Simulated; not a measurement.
## Angle-resolved view of trilayer T-VS2

Wanted: the bands by layer, the work function or ionisation potential, and valence spectra of trilayer T-VS2.

Program: an electronic-structure code. Level of theory: DFT, LDA, plane-wave PAW, default files, scalar-relativistic. Results are calculated unless marked as measured.

This is a report of a sequence of runs, with most program output left out.

## Step 1: The structure

Symmetry: P-3m1, No. 164, trigonal system. Conventional cell: a = 3.270 Å, b = 3.270 Å, c = 5.933 Å, α = 90.00°, β = 90.00°, γ = 120.00°. Nearest to V lie 6 S at 2.36 Å. Nearest to S lie 3 V at 2.36 Å. Farther neighbours and most contacts between anions are not listed.

As a file:

```cif
data_structure
_symmetry_space_group_name_H-M 'P 1'
_symmetry_Int_Tables_number 1
_cell_length_a 3.2697
_cell_length_b 3.2697
_cell_length_c 5.9331
_cell_angle_alpha 90.000
_cell_angle_beta 90.000
_cell_angle_gamma 120.000
_cell_volume 54.93
loop_
_atom_site_label
_atom_site_type_symbol
_atom_site_fract_x
_atom_site_fract_y
_atom_site_fract_z
_atom_site_occupancy
V1 V 0.00000 0.00000 0.00000 1
S2 S 0.33333 0.66667 0.23938 1
S3 S 0.66667 0.33333 0.76062 1
```

## Step 2: The crystal that the slab is cut from

The crystal itself, as given and without relaxation, is the reference for what the surface changes.

Input file input.yaml:

```yaml
crystal:
  lattice:
    - [3.2696652275, 0.0, 0.0]
    - [-1.6348326138, 2.8316131489, 0.0]
    - [0.0, 0.0, 5.93307177]
  atoms:
    - { symbol: V, position: [0.0, 0.0, 0.0], spin: 2.0 }
    - { symbol: S, position: [0.3333333333, 0.6666666667, 0.23937667] }
    - { symbol: S, position: [0.6666666667, 0.3333333333, 0.76062333] }
magnetization:
  spin_polarized: true
kpoints:
  mp_grid: { grid: [18, 18, 8] }
scf:
  occupations: { method: fermi_dirac, width: 0.05 }
  n_extra_bands: 12
hamiltonian:
  xc: lda
  pseudopotentials: { kind: paw }
output:
  forces: true
  stress: true
  efg: { contact_densities: true }
  dos:
    projected: true
    de: 0.05
    e_range: [-30, 12]
    nscf_kmesh: { grid: [18, 18, 10] }
```

Command:

```
$ dft run input.yaml --threads 4 --pin off --max-ram 8192MiB --backend cpu --events-out ev --progress --plain --runs-dir out
```

Elapsed: 23 s, on 4 threads of Arm Neoverse V2, shared host; peak memory 0.86 GiB.

This step gave:

```
free energy                                    : -4602.2077 eV
energy at zero smearing                        : -4602.1969 eV
smearing term TS                               : 0.02161 eV
Fermi energy                                   : 7.988 eV
magnetization                                  : 0.2264 μB
absolute magnetization                         : 0.2704 μB
site moments                                   : 0.1981, -0.005886, -0.005886 μB
symmetry operations                            : 12
pressure                                       : -8.630 GPa
zero of energy                                 : Fermi level
share of occupied states in no projected shell : 0.0111 of the occupied states in the window
DOS at the Fermi level                         : 2.959 states/eV/cell
```

Maxima picked by a test of local sharpness, so broad peaks and shoulders can be missing; peaks within 0.45 eV of a curve's cut are left out. Valence peaks, by row:

```csv
photon energy (eV),binding energy (eV),height (% of the maximum within 13 eV),main shell,its share (%)
21.2,4.75,72.59,S 3p,86.14
21.2,3,100,S 3p,69.34
21.2,1.7,61.4,S 3p,85.88
21.2,0.15,36.21,V 3d,70.11
40.8,12.25,41.41,S 3s,71.95
40.8,4.75,37.57,V 3d,78.66
40.8,3,100,V 3d,91.34
40.8,1.7,32.14,V 3d,79.9
40.8,0.15,77.5,V 3d,97.94
1487,12.25,100,S 3s,98.2
1487,4.75,22.68,S 3p,76.39
1487,4,14.86,S 3p,64.78
1487,3.05,28.04,S 3p,69.2
1487,1.75,18.26,S 3p,79.56
1487,0.15,8.966,V 3d,51.46
5415,12.25,100,S 3s,98.96
5415,4.75,7.884,S 3p,50.97
5415,3.2,8.305,S 3p,53.01
```

The spectra weight each projected shell by its atomic cross section (Dirac–Hartree–Slater) and angular factor, for linear light with the analyser at 10° from the polarisation. Broadening, on top of any smearing of the DOS itself: a Gaussian of 0.15 eV and a Lorentzian of 0.1 eV plus 0.03 times the binding energy (full widths), Fermi edge at 20 K. Curves are cut 10 eV under the photon energy, above any shell that the free atom's threshold puts out of reach, or at the lower edge of the window: 11.2 eV at 21.2 eV, 15.8 eV at 40.8 eV, 15.8 eV at 1486.7 eV and 15.8 eV at 5414.7 eV. Dipole terms alone, which is rough above 3 keV; no background, satellites or final-state effects.

How the area divides among the shells (%):

```csv
shell,21.2 eV,40.8 eV,1486.7 eV,5414.7 eV
V 4s,0.1,0.6,2.3,4.1
V 3d,22.7,75.0,5.7,0.7
S 3s,0.0,15.4,63.5,86.3
S 3p,77.1,9.0,28.3,8.8
```

Cross sections used, in Mb an electron:

```csv
shell,21.2 eV,40.8 eV,1486.7 eV,5414.7 eV
V 4s,0.075,0.061,2.5e-4,1.5e-5
V 3d,2.0,1.9,1.4e-4,7.1e-7
S 3s,-,0.21,9.8e-4,4.3e-5
S 3p,1.1,0.14,2.5e-4,3.5e-6
```

At this lattice the functional leaves a pressure of -8.6 GPa, which narrows the bands against the functional's own equilibrium. At the Fermi level the DOS is 2.96 states/eV a cell, and on the broadened curves V 3d holds 77 % of the total there.

## Step 3: Relaxation

System of this step: VS2. The cell holds 9 atoms: 6 S and 3 V. Its edges and angles: a = 3.270 Å, b = 3.270 Å, c = 29.707 Å, α = 90.0°, β = 90.0°, γ = 120.0°. It derives from VS2. How the cell was made: sheets cut from a layered crystal; 3 sheets. Regions: L1, 1 atom (1 S); L2, 1 atom (1 V); L3, 1 atom (1 S); mid, 1 atom (1 V); rest, 5 atoms (4 S and 1 V). Vacuum lies along c.

The cut or typed positions aren't at rest, and spectra shift with geometry, so the relaxation comes first. A dispersion term is on, which sets the spacing of the sheets. Its parameters are those fitted for PBE, a rough choice beside LDA, which binds strongly by itself.

Input file input.yaml:

```yaml
crystal:
  lattice:
    - [3.269665228, 0.0, 0.0]
    - [-1.634832614, 2.831613149, 0.0]
    - [0.0, 0.0, 29.7066214663]
  atoms:
    - { symbol: S, position: [0.333333333, 0.666666667, 0.747531034] }
    - { symbol: V, position: [0.0, 0.0, 0.699722199], spin: 2.0 }
    - { symbol: S, position: [0.666666667, 0.333333333, 0.651913364] }
    - { symbol: S, position: [0.333333333, 0.666666667, 0.547808835] }
    - { symbol: V, position: [0.0, 0.0, 0.5], spin: 2.0 }
    - { symbol: S, position: [0.666666667, 0.333333333, 0.452191165] }
    - { symbol: S, position: [0.333333333, 0.666666667, 0.348086636] }
    - { symbol: V, position: [0.0, 0.0, 0.300277801], spin: 2.0 }
    - { symbol: S, position: [0.666666667, 0.333333333, 0.252468966] }
magnetization:
  spin_polarized: true
kpoints:
  mp_grid: { grid: [12, 12, 1] }
scf:
  occupations: { method: fermi_dirac, width: 0.05 }
  n_extra_bands: 9
hamiltonian:
  xc: lda
  pseudopotentials: { kind: paw }
  dispersion: d3bj
output:
  forces: true
  write_potential: true
  volumetric_format: []
relax:
  f_tol: 0.03
  max_steps: 45
  cell: { fix: [c, alpha, beta] }
```

Elapsed: 76 s, on 4 threads; peak memory 0.95 GiB; 4.9 min of CPU time.

Step by step:

```csv
step,energy less that of the first step (eV),largest force component (eV/Å),pressure (GPa),volume (Å³)
1,0.0000,0.4239,-6.85,275.04
2,-0.9482,0.4059,-4.06,248.56
3,-1.1906,0.2173,0.31,235.18
4,-1.2988,0.1342,-0.49,237.91
5,-1.3537,0.0341,-0.10,239.18
6,-1.3565,0.0250,0.05,240.02
7*,-1.3543,0.0250,0.04,240.02
```

Relaxation steps marked * repeat the geometry before them on a plane-wave basis chosen anew for their cell, so energy and pressure can jump there.

Forces are held to the 12 operations that the run works with; a distortion that breaks them can't arise in this run.

```csv
cell as run,before,after,change
a (Å),3.270,3.054,-6.6 %
b (Å),3.270,3.054,-6.6 %
```

The atoms that moved most (Å, along periodic axes as changes of fractional coordinates times the final cell, across vacuum about the mean position):

```csv
atom,dx,dy,dz,length
S3,0.000,0.000,-0.724,0.724
S7,0.000,0.000,0.724,0.724
V8,0.000,0.000,0.700,0.700
V2,0.000,0.000,-0.700,0.700
S1,0.000,0.000,-0.635,0.635
S9,0.000,0.000,0.635,0.635
S6,0.000,0.000,-0.037,0.037
S4,0.000,0.000,0.037,0.037
```

Numbers from this step:

| Item | Value |
| --- | --- |
| free energy | -13810.9438 eV |
| energy at zero smearing | -13810.9184 eV |
| smearing term TS | 0.05087 eV |
| Fermi energy | 3.725 eV |
| pressure | 0.03946 GPa |
| work function, upper face | 5.735 eV |
| work function, lower face | 5.735 eV |

Moves this large partly reflect the lattice, which isn't this functional's own: the parent crystal stands at -8.6 GPa.

## Step 4: Layer-resolved bands, DOS and potential

This is the main run. States are solved along the surface zone's path and weighed by where they lie along the normal, since photoemission sees the top layers.

Input file input.yaml:

```yaml
crystal:
  lattice:
    - [3.0544115931, 0.0, 0.0]
    - [-1.5272057965, 2.6451980332, 0.0]
    - [0.0, 0.0, 29.7066214663]
  atoms:
    - { symbol: S, position: [0.3333333333, 0.6666666667, 0.7261557498] }
    - { symbol: V, position: [0.0, 0.0, 0.6761685325], spin: 2.0 }
    - { symbol: S, position: [0.6666666667, 0.3333333333, 0.6275494365] }
    - { symbol: S, position: [0.3333333333, 0.6666666667, 0.5490462918] }
    - { symbol: V, position: [0.0, 0.0, 0.5], spin: 2.0 }
    - { symbol: S, position: [0.6666666667, 0.3333333333, 0.4509537082] }
    - { symbol: S, position: [0.3333333333, 0.6666666667, 0.3724505635] }
    - { symbol: V, position: [0.0, 0.0, 0.3238314675], spin: 2.0 }
    - { symbol: S, position: [0.6666666667, 0.3333333333, 0.2738442502] }
magnetization:
  spin_polarized: true
kpoints:
  mp_grid: { grid: [18, 18, 1] }
scf:
  occupations: { method: fermi_dirac, width: 0.05 }
  n_extra_bands: 9
hamiltonian:
  xc: lda
  pseudopotentials: { kind: paw }
output:
  forces: true
  write_potential: true
  volumetric_format: []
  efg: { contact_densities: true }
  dos:
    projected: true
    de: 0.05
    e_range: [-30, 12]
    method: { smearing: { sigma: 0.15, scheme: gaussian } }
  eigenstates:
    kpoints:
      - [0.33333333, 0.33333333, 0.0]
      - [0.31666667, 0.31666667, 0.0]
      - [0.3, 0.3, 0.0]
      - [0.28333333, 0.28333333, 0.0]
      - [0.26666667, 0.26666667, 0.0]
      - [0.25, 0.25, 0.0]
      # [... 40 more points ...]
      - [0.36666667, 0.26666667, 0.0]
      - [0.35, 0.3, 0.0]
    e_range: [-8.0, 4.0]
    unfold:
      supercell_matrix: [[1, 0, 0], [0, 1, 0], [0, 0, 1]]
      layers:
        axis: 3
        edges: [0.139194, 0.348141, 0.425703, 0.574297, 0.651859, 0.860805]
```

The job ended after 31 s (4 threads; peak memory 1.1 GiB).

This step gave:

```yaml
free_energy: -13807.0336 eV
energy_at_zero_smearing: -13807.0117 eV
smearing_term_ts: 0.04379 eV
fermi_energy: 3.740 eV
share_of_occupied_states_in_no_projected_shell: 0.0131 of the occupied states in the window
dos_at_the_fermi_level: 5.148 states/eV/cell
work_function_upper_face: 5.720 eV
work_function_lower_face: 5.720 eV
```

A(k,E), total, spin up over k along the path and E. Zero: Fermi level.

Ten even steps from '0' (0.1 eV⁻¹) to '9' (11.4 eV⁻¹), each cell a mean:
```
001211110000000000000111110000
224444322210001223333343444422
863223345543234555565444444568
455432221246764321100000001244
002343222334443210000000012210
000001232227983233210000121000
000000001264136422233333310000
000000022441113344444444100000
000001223410001323333323300000
000023235311111221111111331000
001322453222222343211111233200
455335433447875345454332234444
653465221231212202223444433456
235542332211011122322333455432
122323321100000112321111112321
122123322110000122232000000221
432332000001110000122211111234
532331110000000001122111112235
344321111111111111223211111243
000000001000000010001321123310
000000000011111100000023321000
000000000000000000000000000000
```
Columns: k along the path (Å⁻¹) from 0 to 3.24; rows upwards: E (eV) from -7.7 to 2.34.

A(k,E), total, spin dn over k along the path and E. Zero: Fermi level.

Values in eV⁻¹, 12 rows by 16 columns, each cell a mean:
```
1.3 3.4 3.6 2.6 1.9 1.1 0.4 0.7 1.6 1.9 2.0 2.9 3.3 3.3 2.7 1.2
7.8 4.8 3.5 4.2 4.9 5.4 5.2 5.4 5.2 4.9 4.7 3.8 3.3 3.4 4.8 7.8
1.3 2.9 3.7 3.0 2.7 3.2 6.5 4.3 2.6 1.3 0.5 0.4 0.4 1.6 2.7 1.4
0.2 0.2 0.4 1.0 2.2 5.7 5.7 6.8 4.5 3.3 3.3 3.1 3.2 2.0 0.4 0.2
0.2 0.2 0.6 2.4 4.0 3.5 0.9 1.6 3.7 4.4 4.5 4.4 4.1 1.3 0.2 0.2
0.5 1.8 3.2 4.4 5.1 2.5 2.2 2.4 3.9 2.8 2.0 1.7 1.8 3.9 2.0 0.6
6.5 4.8 5.5 4.2 3.4 4.5 6.0 5.2 3.5 4.2 4.3 4.5 4.3 3.9 5.2 6.5
3.1 5.2 3.9 4.0 2.7 1.8 0.9 1.3 2.4 3.4 2.7 3.1 3.6 4.6 5.0 3.1
3.0 2.5 3.3 3.2 2.1 1.2 1.0 1.1 1.7 2.7 3.2 1.6 0.9 0.8 1.8 3.0
6.0 4.3 3.7 1.8 1.1 0.6 0.4 0.4 0.9 1.3 2.7 2.1 2.0 2.3 3.0 5.6
1.5 2.0 0.8 0.8 1.2 1.1 1.1 1.1 1.2 1.2 1.5 3.1 2.0 2.5 3.3 1.8
0.1 0.1 0.1 0.1 0.2 0.8 1.1 1.0 0.4 0.1 0.1 0.6 2.3 1.7 0.4 0.1
```
Columns: k along the path (Å⁻¹) from 0 to 3.24; rows upwards: E (eV) from -7.7 to 2.34.

A(k,E), top over k along the path and E. Zero: Fermi level.

Values in eV⁻¹, 12 rows by 16 columns, each cell a mean:
```
0.8 2.1 2.2 1.5 0.9 0.4 0.1 0.3 0.7 1.0 1.2 1.8 2.0 2.1 1.7 0.7
4.8 3.0 2.0 2.3 2.6 2.6 2.2 2.5 2.7 2.7 2.8 2.3 2.1 2.2 2.9 4.8
0.7 1.5 2.1 1.8 1.4 1.5 3.0 1.9 1.2 0.6 0.2 0.2 0.2 0.8 1.5 0.7
0.1 0.1 0.2 0.5 1.2 3.2 3.0 3.7 2.5 1.8 1.6 1.4 1.4 1.0 0.2 0.1
0.1 0.1 0.3 1.2 2.1 1.6 0.5 0.8 1.8 2.2 2.2 2.1 2.0 0.7 0.1 0.1
0.3 0.9 1.5 2.2 2.2 1.2 1.2 1.3 1.8 1.3 1.0 0.9 0.9 2.0 1.1 0.3
3.0 2.4 2.6 1.5 1.5 2.1 2.9 2.5 1.5 1.8 1.8 2.1 2.1 2.0 2.5 3.0
1.5 2.4 1.5 1.8 1.1 0.9 0.5 0.7 1.1 1.4 1.2 1.2 1.3 1.6 2.2 1.5
1.7 0.9 2.0 1.8 1.4 0.7 0.6 0.6 1.1 1.6 2.0 0.9 0.4 0.4 0.6 1.6
1.9 1.9 0.9 0.5 0.4 0.3 0.2 0.2 0.4 0.4 0.8 1.2 1.1 1.3 1.6 1.9
0.2 0.3 0.2 0.2 0.3 0.5 0.6 0.6 0.4 0.3 0.3 0.8 0.8 0.9 0.8 0.3
0.0 0.0 0.0 0.0 0.0 0.2 0.3 0.3 0.1 0.0 0.0 0.1 0.5 0.3 0.1 0.0
```
Columns: k along the path (Å⁻¹) from 0 to 3.24; rows upwards: E (eV) from -7.7 to 2.34.

A(k,E), middle over k along the path and E. Zero: Fermi level.

Values in eV⁻¹, 12 rows by 16 columns, each cell a mean:
```
0.9 2.0 2.1 1.6 1.3 0.9 0.3 0.6 1.2 1.3 1.3 1.8 2.2 2.2 1.6 0.8
4.8 2.8 2.2 2.7 3.0 3.1 2.8 3.0 3.0 3.0 3.0 2.6 2.2 2.3 3.2 4.9
1.1 2.2 2.3 1.8 1.8 2.3 4.5 3.1 1.8 0.9 0.3 0.3 0.2 1.0 1.6 1.1
0.1 0.1 0.3 0.7 1.3 3.3 4.1 4.3 2.4 1.9 2.0 1.9 2.0 1.3 0.3 0.1
0.1 0.1 0.3 1.2 2.2 2.3 0.5 1.0 2.3 2.7 2.8 2.8 2.5 0.7 0.1 0.1
0.3 0.9 1.8 2.5 3.2 1.4 1.0 1.2 2.3 1.6 1.0 0.9 1.0 2.1 1.0 0.3
3.8 2.6 3.2 3.0 2.3 3.2 4.1 3.6 2.7 2.9 2.9 2.6 2.4 2.1 2.9 3.8
1.8 3.1 2.6 2.7 2.2 1.1 0.6 0.8 1.6 2.5 1.8 2.1 2.5 3.4 3.1 1.7
1.4 1.6 1.3 1.3 0.7 0.7 0.6 0.7 0.7 0.9 1.3 0.8 0.5 0.4 1.4 1.4
3.9 2.3 2.9 1.4 0.6 0.2 0.2 0.2 0.4 0.9 1.8 1.0 0.8 1.0 1.5 3.7
1.4 1.9 0.7 0.6 1.0 0.5 0.3 0.4 0.8 1.0 1.3 2.2 1.3 1.5 2.3 1.6
0.1 0.1 0.1 0.1 0.1 0.7 0.9 0.8 0.3 0.1 0.1 0.6 1.9 1.6 0.3 0.1
```
Columns: k along the path (Å⁻¹) from 0 to 3.24; rows upwards: E (eV) from -7.7 to 2.34.

Peaks of A(k,E) at the labelled points: for each region the eleven nearest the zero at most, each over 6 % of that point's highest, and the highest may be left out; weight and spread sum the levels within three half widths or 0.3 eV, so near peaks share levels. Peaks of the spectral function, the first 40 of 86 rows:

```csv
point,weight on,E (eV),A (1/eV),weight near the peak,rms spread of levels (eV)
K,total,-5.22,15.13,8,0.198
K,total,-4.94,8.6,6,0.138
K,total,-4.28,7.437,2,0
K,total,-3.68,9.381,6,0.128
K,total,-3.4,18.8,12,0.187
K,total,-3.16,18.72,14,0.192
K,total,-2.94,16.23,8,0.109
K,total,0.78,15.58,4,0
K,total,1.12,28.98,10,0.045
K,total,1.44,16.31,8,0.128
K,top,-5.22,6.516,2.684,0.148
K,top,-4.94,2.295,2.399,0.116
K,top,-4.28,2.074,0.573,0
K,top,-3.7,2.231,1.052,0.136
K,top,-3.4,2.788,2.153,0.216
K,top,-3.14,4.068,3.079,0.186
K,top,-2.94,5.345,2.327,0.105
K,top,0.78,3.707,0.877,0
K,top,1.14,9.313,3.402,0.049
K,top,1.42,4.682,2.878,0.124
K,middle,-5.86,11.45,4.716,0.06
K,middle,-4.92,2.338,0.731,0.101
K,middle,-4.28,2.567,0.719,0
K,middle,-3.4,7.575,3.829,0.134
K,middle,-3.18,5.232,4.326,0.174
K,middle,-2.96,3.164,1.672,0.106
K,middle,0.78,6.872,1.916,0
K,middle,1.1,8.344,2.393,0.016
K,middle,1.44,5.635,1.578,0.051
Γ,total,-6.28,6.521,2,0
Γ,total,-5.1,6.569,2,0
Γ,total,-3.5,7.465,2,0
Γ,total,-2.82,30.09,12,0.068
Γ,total,-2.2,7.497,2,0
Γ,total,-0.96,7.352,2,0
Γ,total,-0.1,37.09,14,0.062
Γ,total,0.4,16.55,4,0
Γ,total,0.82,26.47,10,0.06
Γ,total,1.12,9.747,8,0.128
Γ,top,-7.22,0.832,0.251,0
```

The DOS has structure finer than the step of the table below, so its rows give means over 1 eV, whole bins alone (the curve runs from -17.5 to 2.08 eV). Peaks (eV: height): total -12.5: 8.11, -3.5: 9.99, -2.8: 11.2, 1.3: 14.2; S 3p -6.0: 5.98, -5.3: 3.81, -3.5: 6.33, -2.8: 6.51; V 3d -2.8: 4.16, 0.2: 3.91, 1.3: 10.4, 1.7: 8.59; S 3s -12.5: 6.87; V 4p* -3.9: 0.254, -2.8: 0.208, -0.3: 0.150, 1.2: 0.167.

* holds the states left over by the projection beside any projected weight of its own. DOS against E, zero at the Fermi level; means over each step; values in states/eV/cell:

```csv
E (eV),total,S 3p,V 3d,S 3s,V 4p*,V 4s
-17,0,0,0,0,0,0
-16,0.0961,0.00188,2.2e-4,0.0548,1.9e-4,0.0389
-15,0.978,0.0527,0.00881,0.620,0.00509,0.290
-14,2.27,0.162,0.0646,1.67,0.0180,0.356
-13,5.92,0.268,0.445,4.89,0.0457,0.256
-12,2.74,0.0707,0.211,2.39,0.0220,0.0334
-11,0,0,0,0,0,0
-10,0,0,0,0,0,0
-9,0,0,0,0,0,0
-8,3.4e-4,2.6e-4,4.9e-5,9.0e-6,2.2e-6,1.8e-5
-7,1.53,1.18,0.232,0.0286,0.0151,0.0788
-6,5.13,3.98,0.827,0.117,0.0766,0.130
-5,4.39,3.22,0.835,0.156,0.0879,0.0928
-4,7.24,4.83,1.86,0.254,0.193,0.104
-3,9.05,5.50,3.08,0.258,0.179,0.0388
-2,5.77,4.00,1.42,0.178,0.150,0.0215
-1,3.42,1.85,1.43,0.0516,0.0885,0.00617
0,4.71,1.25,3.26,0.0716,0.116,0.0158
1,8.35,2.32,5.80,0.0730,0.117,0.0396
```

Sums over each group's atoms; a table of it gives point samples, which can step over narrow peaks. DOS of the group against E, zero at the Fermi level; 7 of 12 lines; values in states/eV:

```csv
E (eV),other layers: S 3p,middle: V 3d,layer 2: V 3d,other layers: V 3d,layer 1: S 3p,layer 3: S 3p,other layers: S 3s
-17,0,0,0,0,0,0,0
-16,1.2e-4,1.4e-5,6.2e-6,6.2e-6,1.5e-5,6.0e-5,0.00672
-15,0.0383,0.00378,0.00210,0.00210,0.00219,0.0104,0.437
-14,0.115,0.0282,0.0143,0.0143,0.0126,0.0378,1.15
-13,0.194,0.161,0.139,0.139,0.0418,0.0502,3.44
-12,0.0204,0.00441,0.0587,0.0587,0.0138,0.00275,0.803
-11,0,0,0,0,0,0,0
-10,0,0,0,0,0,0,0
-9,0,0,0,0,0,0,0
-8,0,0,0,0,0,0,0
-7,0.918,0.123,0.0579,0.0579,0.0547,0.243,0.0198
-6,3.94,0.480,0.340,0.340,0.312,1.18,0.110
-5,1.83,0.151,0.327,0.327,0.821,0.370,0.103
-4,3.74,0.780,0.574,0.574,0.601,0.991,0.197
-3,3.66,1.19,1.10,1.10,0.835,0.942,0.159
-2,2.51,0.463,0.401,0.401,0.778,0.536,0.119
-1,1.24,0.365,0.479,0.479,0.402,0.272,0.0292
0,0.864,1.19,1.22,1.22,0.197,0.231,0.0594
1,1.85,2.17,1.98,1.98,0.521,0.449,0.0690
```

This run's widths, added to any smearing of the DOS itself: Gaussian 0.1 eV, Lorentzian 0.1 eV. Table of intensity by binding energy, zero at the Fermi level; values in % of the maximum within 13 eV:

```csv
binding energy (eV),21.2 eV,100 eV,1486.7 eV,2150 eV,9251.7 eV
-1,0.747,0.787,0.279,0.203,0.0767
0,32.4,36.7,8.40,5.65,1.61
1,34.9,35.8,13.3,9.54,2.93
2,46.7,43.0,23.9,18.0,6.94
3,88.5,86.9,37.7,27.7,10.0
4,65.0,58.1,34.4,26.3,10.9
5,35.4,33.9,19.4,14.9,6.32
6,50.3,39.8,29.4,22.5,8.64
7,11.7,8.89,7.17,5.54,2.33
8,0.522,0.482,0.391,0.323,0.191
9,0.254,0.283,0.299,0.267,0.205
10,0.160,0.256,0.391,0.371,0.333
11,0.113,0.409,0.875,0.860,0.832
12,-,11.6,26.1,25.9,25.5
13,-,26.8,78.4,78.5,78.8
14,-,7.84,28.0,28.1,28.7
15,-,2.46,10.9,11.1,11.6
16,-,0.206,0.708,0.714,0.738
17,-,0.0911,0.220,0.218,0.215
```

(Continued in part 2 of 2.)

[Logs are printed without paths, hosts, clocks, repeated set-up lines and the standing remarks that a program may print on its own settings, such as how far it seeks lower states.]

[Hosts, paths, dates, database ids (printed as entryN), source tags and the programs' standing remarks are cut or masked in the printed files.]

[Maps of the electrostatic potential energy from the program leave out the sawtooth potential of an applied field or a dipole correction, so their vacuum need not be flat; work functions include it.]
